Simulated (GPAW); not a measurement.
# Energy-loss spectra of ZnS (Wurtzite-2H) at finite momentum

What would EELS show for ZnS (Wurtzite-2H) at finite q? The cell comes from an older database entry, whose edges can differ from later determinations, mostly by under a per cent.

Calculated with GPAW 26.7.0; DFT, PBE, plane-wave PAW (GPAW data sets), scalar-relativistic, RPA, finite momentum transfer.

The database entry behind the starting cell differs from later determinations by our own check (about 0.4 % short), so it need not match the best structure at ambient conditions.

### Step 1. The structure

Symmetry: P6_3mc, No. 186, hexagonal system. Conventional cell: a = 3.811 Å, b = 3.811 Å, c = 6.234 Å, α = 90.00°, β = 90.00°, γ = 120.00°. Nearest to Zn lie 4 S at 2.31 to 2.40 Å. Nearest to S lie 4 Zn at 2.31 to 2.40 Å. Farther neighbours and most contacts between anions are not listed.

### Step 2. Ground state

The self-consistent density comes first; it also tells whether there is a gap, which decides the occupations and the need for a Drude term.

This step: DFT, PBE, plane-wave PAW (GPAW data sets), scalar-relativistic, ground state (GPAW 26.7.0).

gs.py

```python
from ase import Atoms
from ase.dft.bandgap import bandgap
from gpaw import GPAW, PW, FermiDirac

atoms = Atoms(['Zn', 'Zn', 'S', 'S'],
              cell=[[3.81100000, 0.00000000, 0.00000000],
                    [-1.90550000, 3.30042281, 0.00000000],
                    [0.00000000, 0.00000000, 6.23400000]],
              scaled_positions=[[0.66666667, 0.33333333, 0.50000000],
                                [0.33333333, 0.66666667, 0.00000000],
                                [0.66666667, 0.33333333, 0.88500000],
                                [0.33333333, 0.66666667, 0.38500000]],
              pbc=[True, True, True])
atoms.calc = GPAW(mode=PW(400), xc='PBE', kpts={'size': (7, 7, 4), 'gamma': True},
                  occupations=FermiDirac(0.05), maxiter=150, txt='gs.txt')
print('energy (eV)', atoms.get_potential_energy())
print('Fermi level (eV)', atoms.calc.get_fermi_level())
print('valence electrons', atoms.calc.get_number_of_electrons())
print('gap (eV)', bandgap(atoms.calc, output=None)[0])
print('direct gap (eV)', bandgap(atoms.calc, direct=True, output=None)[0])
atoms.calc.write('gs.gpw')
```

On the command line:

```console
$ OMP_NUM_THREADS=1 python gs.py
```

Numbers of over 12 decimals in the logs are rounded to 6 here.

The log of the run:

```text
__  _  _
 | _ |_)|_||  |
 |__||  | ||/\| - 26.7.0

Versions:
  Python: 3.12.14
  ASE:    3.29.0
  Numpy:  2.5.5
  Scipy:  1.18.1
  Libxc:  7.0.0

Input parameters:
  mode=PW(ecut=400.0),
  kpts=MonkhorstPack(size=(7, 7, 4), gamma=True),
  maxiter=150,
  occupations=Occupations(name='fermi-dirac', width=0.05, fixmagmom=False),
  xc=XC(name='PBE')

Diagonalizing LCAO Hamiltonian
Converting LCAO to pw mode

            S

[...]
|         10 |        -1.962 |     2.000 |
|         11 |        -1.804 |     2.000 |
[...]
|         24 |        11.403 |     0.000 |
|         25 |        13.118 |     0.000 |

Gap: 2.242 eV
Transition (v -> c):
  (s=0, k=0, n=17, [0.00, 0.00, 0.00]) -> (s=0, k=0, n=18, [0.00, 0.00, 0.00])
No difference between direct/indirect transitions

--- standard output ---
energy (eV) -13.701609
Fermi level (eV) 4.815132
valence electrons 36.0
gap (eV) 2.242257
direct gap (eV) 2.242257
[key lines of the parts left out:]
Converged in 9 steps
Free energy:     -13.701609
dipole moment: (0.000000, 0.000000, -7.440051)  # |e|*Ang
```

It took 36 s on 1 thread of Arm Neoverse V2, shared host; peak memory 0.19 GiB.

This step gave:

```
energy                 : -13.70 eV
Fermi energy           : 4.815 eV
gap on the k-mesh      : 2.242 eV
direct gap on the mesh : 2.242 eV
electrons              : 36
```

There is a gap, 2.24 eV on this mesh (points off the mesh can give less).

### Step 3. Bands for the response

At the fixed density, many empty bands are solved on the mesh of the response, since the spectrum sums over them.

This step: DFT, PBE, plane-wave PAW (GPAW data sets), scalar-relativistic, bands at fixed density (GPAW 26.7.0).

nscf.py

```python
from ase.dft.bandgap import bandgap
from gpaw import GPAW, FermiDirac

calc = GPAW('gs.gpw').fixed_density(kpts={'size': (8, 8, 4), 'gamma': True}, nbands=62, convergence={'bands': 56},
                                    occupations=FermiDirac(0.001), txt='nscf.txt')
print('gap (eV)', bandgap(calc, output=None)[0])
print('direct gap (eV)', bandgap(calc, direct=True, output=None)[0])
print('top band over the Fermi level (eV)', min(calc.get_eigenvalues(kpt=k)[55] for k in range(len(calc.get_ibz_k_points()))) - calc.get_fermi_level())
calc.write('full.gpw', mode='all')
```

On the command line:

```console
$ OMP_NUM_THREADS=1 python nscf.py
```

The log of the run:

```text
Diagonalizing LCAO Hamiltonian
Converting LCAO to pw mode
convergence criteria:
- Maximum integral of absolute [eigenst]ate change: 4e-08 eV^2 / valence electron
maximum number of iterations: 150

SCF iterations
|iter     |      energy | eigst |  dens |
|iter:   1||             | +3.69 |       |
|iter:   2||             | +2.59 |       |
|iter:   3||             | +1.97 |       |
[...]
|iter:  14||             | -6.63 |       |
|iter:  15||             | -7.16 |       |
|iter:  16||             | -7.73c|       |
SCF steps: 16
  __  _  _
 | _ |_)|_||  |
 |__||  | ||/\| - 26.7.0

Versions:
  Python: 3.12.14
  ASE:    3.29.0
  Numpy:  2.5.5
  Scipy:  1.18.1
  Libxc:  7.0.0

Input parameters:
  mode=PW(ecut=400.0),
  convergence={'bands': 56},
  gpts=array([18, 18, 30]),
  kpts=MonkhorstPack(size=(8, 8, 4), gamma=True),
  maxiter=150,
  nbands=62,
  occupations=Occupations(name='fermi-dirac', width=0.001, fixmagmom=False),
  parallel={},
  xc=XC(name='PBE')

--- standard output ---
gap (eV) 2.242257
direct gap (eV) 2.242257
top band over the Fermi level (eV) 28.468027
```

Elapsed: 2.9 min, on 1 thread; peak memory 0.29 GiB.

### Step 4. Loss at finite momentum

The inverse dielectric function at finite momentum is what electrons and inelastic X-rays measure.

This step: DFT, PBE, plane-wave PAW (GPAW data sets), scalar-relativistic, RPA, finite momentum transfer (GPAW 26.7.0).

eels.py

```python
import numpy as np
from gpaw.response.df import DielectricFunction

df = DielectricFunction('full.gpw', frequencies={'type': 'nonlinear', 'domega0': 0.03, 'omega2': 8},
                        ecut=30,
                        eta=0.15,
                        nbands=56,
                        txt='df.txt')
for i, q_c in enumerate([[0.1250000000, 0.0000000000, 0.0000000000], [0.2500000000, 0.0000000000, 0.0000000000], [0.5000000000, 0.0000000000, 0.0000000000]]):
    df.get_eels_spectrum(xc='RPA', q_c=np.array(q_c), filename=f'eels_{i}.csv')
```

On the command line:

```console
$ OMP_NUM_THREADS=1 python eels.py
```

The log of the run:

```text
Using integrator: PointIntegrator
NonLinearFrequencyDescriptor(from 0.000 to 45.181 eV, 452 points)
Nonperiodic BCs:  [False False False]
Using integrator: PointIntegrator
NonLinearFrequencyDescriptor(from 0.000 to 45.181 eV, 452 points)
Nonperiodic BCs:  [False False False]

Calculating chi0 body with:
    Ground state adapter containing:
    Number of spins: 1
    Number of kpoints: 256
    Number of irreducible kpoints: 78
    Number of completely occupied states: 18
    Number of partially occupied states: 18

    Linear response parametrization:
    q_c: [0.125, 0.0, 0.0]
    Number of frequency points: 452
    Planewave cutoff: 30.0
    Number of bands: 56
    Number of planewaves: 29
    Broadening (eta): 0.15

Integrating chi0 body.

Symmetries of q_c:
    Direct symmetries (Uq -> q): 1
    Indirect symmetries (TUq -> q): 0
In total 1 allowed symmetries.

  ( 1  0  0)
  ( 0  1  0)
  ( 0  0  1)

256 groups of equivalent kpoints. 0.0% reduction.

Integral kind: spectral function
```

Elapsed: 72 s, on 1 thread; peak memory 0.25 GiB.

Read-outs, printed or worked out from the files:

| Property | Result |
| --- | --- |
| centre of weight of the strongest loss peak in the window | 18.95 eV |

The loss function −Im 1/ε(q,E) has structure finer than the step of the table below, so its rows give means over 1 eV, whole bins alone (the curve runs from 0 to 28.4 eV). Peaks (eV: height): q = 0.24 Å⁻¹ 18.2: 1.69, 20.3: 1.64; q = 0.48 Å⁻¹ 20.8: 1.64; q = 0.95 Å⁻¹ 24.5: 1.44.

The momentum lies along (0.87, 0.50, 0.00); shown as far as the bands summed reach, 28 eV; sum at mesh points, not converged in k. Loss function −Im 1/ε(q,E) against energy loss; means over each step:

```tsv
energy loss (eV)	q = 0.24 Å⁻¹	q = 0.48 Å⁻¹	q = 0.95 Å⁻¹
1	0.00135	0.00110	8.0e-4
2	0.00332	0.00243	0.00174
3	0.0161	0.00523	0.00315
4	0.0301	0.0216	0.00892
5	0.0668	0.0465	0.0338
6	0.106	0.0984	0.0744
7	0.145	0.132	0.103
8	0.196	0.159	0.121
9	0.240	0.206	0.174
10	0.293	0.285	0.205
11	0.349	0.342	0.287
12	0.485	0.466	0.352
13	0.626	0.588	0.436
14	0.812	0.759	0.542
15	1.16	1.07	0.523
16	1.58	1.18	0.561
17	1.66	1.31	0.772
18	1.63	1.45	0.851
19	1.41	1.42	1.01
20	1.59	1.50	1.16
21	1.46	1.54	1.36
22	1.23	1.28	1.28
23	1.15	1.25	1.37
24	1.05	1.13	1.38
25	0.903	0.991	1.31
26	0.720	0.821	1.08
27	0.644	0.701	0.963
```

### Step 5. Loss with ALDA

The adiabatic LDA kernel adds short-range exchange and correlation to the response; in crystals it binds no excitons.

This step: DFT, PBE, plane-wave PAW (GPAW data sets), scalar-relativistic, linear-response TDDFT with the ALDA kernel, finite momentum transfer (GPAW 26.7.0).

eels.py

```python
import numpy as np
from gpaw.response.df import DielectricFunction

df = DielectricFunction('full.gpw', frequencies={'type': 'nonlinear', 'domega0': 0.03, 'omega2': 8},
                        ecut=30,
                        eta=0.15,
                        nbands=56,
                        txt='df.txt')
for i, q_c in enumerate([[0.2500000000, 0.0000000000, 0.0000000000], [0.5000000000, 0.0000000000, 0.0000000000]]):
    df.get_eels_spectrum(xc='ALDA', q_c=np.array(q_c), filename=f'eels_{i}.csv')
```

On the command line:

```console
$ OMP_NUM_THREADS=1 python eels.py
```

The log of the run:

```text
Using integrator: PointIntegrator
NonLinearFrequencyDescriptor(from 0.000 to 45.181 eV, 452 points)
Nonperiodic BCs:  [False False False]
Using integrator: PointIntegrator
NonLinearFrequencyDescriptor(from 0.000 to 45.181 eV, 452 points)
Nonperiodic BCs:  [False False False]

Calculating chi0 body with:
    Ground state adapter containing:
    Number of spins: 1
    Number of kpoints: 256
    Number of irreducible kpoints: 78
    Number of completely occupied states: 18
    Number of partially occupied states: 18

    Linear response parametrization:
    q_c: [0.25, 0.0, 0.0]
    Number of frequency points: 452
    Planewave cutoff: 30.0
    Number of bands: 56
    Number of planewaves: 29
    Broadening (eta): 0.15

Integrating chi0 body.

Symmetries of q_c:
    Direct symmetries (Uq -> q): 1
    Indirect symmetries (TUq -> q): 0
In total 1 allowed symmetries.

  ( 1  0  0)
  ( 0  1  0)
  ( 0  0  1)

256 groups of equivalent kpoints. 0.0% reduction.

Integral kind: spectral function
```

It took 45 s on 1 thread; peak memory 0.42 GiB.

Read-outs, printed or worked out from the files:

| Property | Result |
| --- | --- |
| centre of weight of the strongest loss peak in the window | 20.16 eV |

The momentum lies along (0.87, 0.50, 0.00); shown as far as the bands summed reach, 28 eV; sum at mesh points, not converged in k. Loss function −Im 1/ε(q,E) against energy loss; read off at these points:

```tsv
energy loss (eV)	q = 0.48 Å⁻¹	q = 0.95 Å⁻¹
0.0	0	0
1.0	0.00110	8.9e-4
2.0	0.00242	0.00192
3.0	0.00469	0.00342
4.0	0.0233	0.00894
5.0	0.0421	0.0366
6.0	0.0996	0.0846
7.0	0.135	0.119
8.0	0.150	0.134
9.0	0.188	0.206
10.0	0.287	0.235
11.0	0.321	0.324
12.0	0.445	0.383
13.0	0.573	0.494
14.0	0.729	0.563
15.0	1.12	0.523
16.0	1.14	0.593
17.0	1.35	0.932
18.0	1.58	0.937
19.0	1.55	1.22
20.0	1.68	1.42
20.7	1.92	1.66
20.8	1.94	1.65
21.0	1.84	1.60
22.0	1.48	1.49
23.0	1.46	1.57
24.0	1.28	1.52
25.0	0.976	1.26
26.0	0.733	0.956
27.0	0.620	0.793
28.0	0.516	0.646
```

The loss function −Im 1/ε(q,E) (q = 0.48 Å⁻¹) has its highest peak at 20.8 eV.

### Step 6. Outcome

* centre of weight of the strongest loss peak in the window (loss at finite momentum, q = 0.24 per Å): 18.9 eV
* centre of weight of the strongest loss peak in the window (loss with ALDA, q = 0.48 per Å): 20.2 eV

In words: At q = 0.24 Å⁻¹ the loss function has distinct maxima near 16.6 eV, 18.1 eV and 20.3 eV. Heights and fine structure depend on the k-mesh and the broadening typed. The window ends at 28 eV, and stronger loss can lie above it. Excitons are missing, and the PBE gap sets the onset of loss too low as a rule. Besides steps told in other documents, this task had 1 run with a known fault of program or setting; those not told in a step above aren't shown.

[Machine, clock and banner lines and Python warnings are left out of the logs.]

[Logs are printed without paths, hosts, clocks, repeated set-up lines and the standing remarks that a program may print on its own settings, such as how far it seeks lower states.]

[Hosts, paths, dates, database ids (printed as entryN), source tags and the programs' standing remarks are cut or masked in the printed files.]
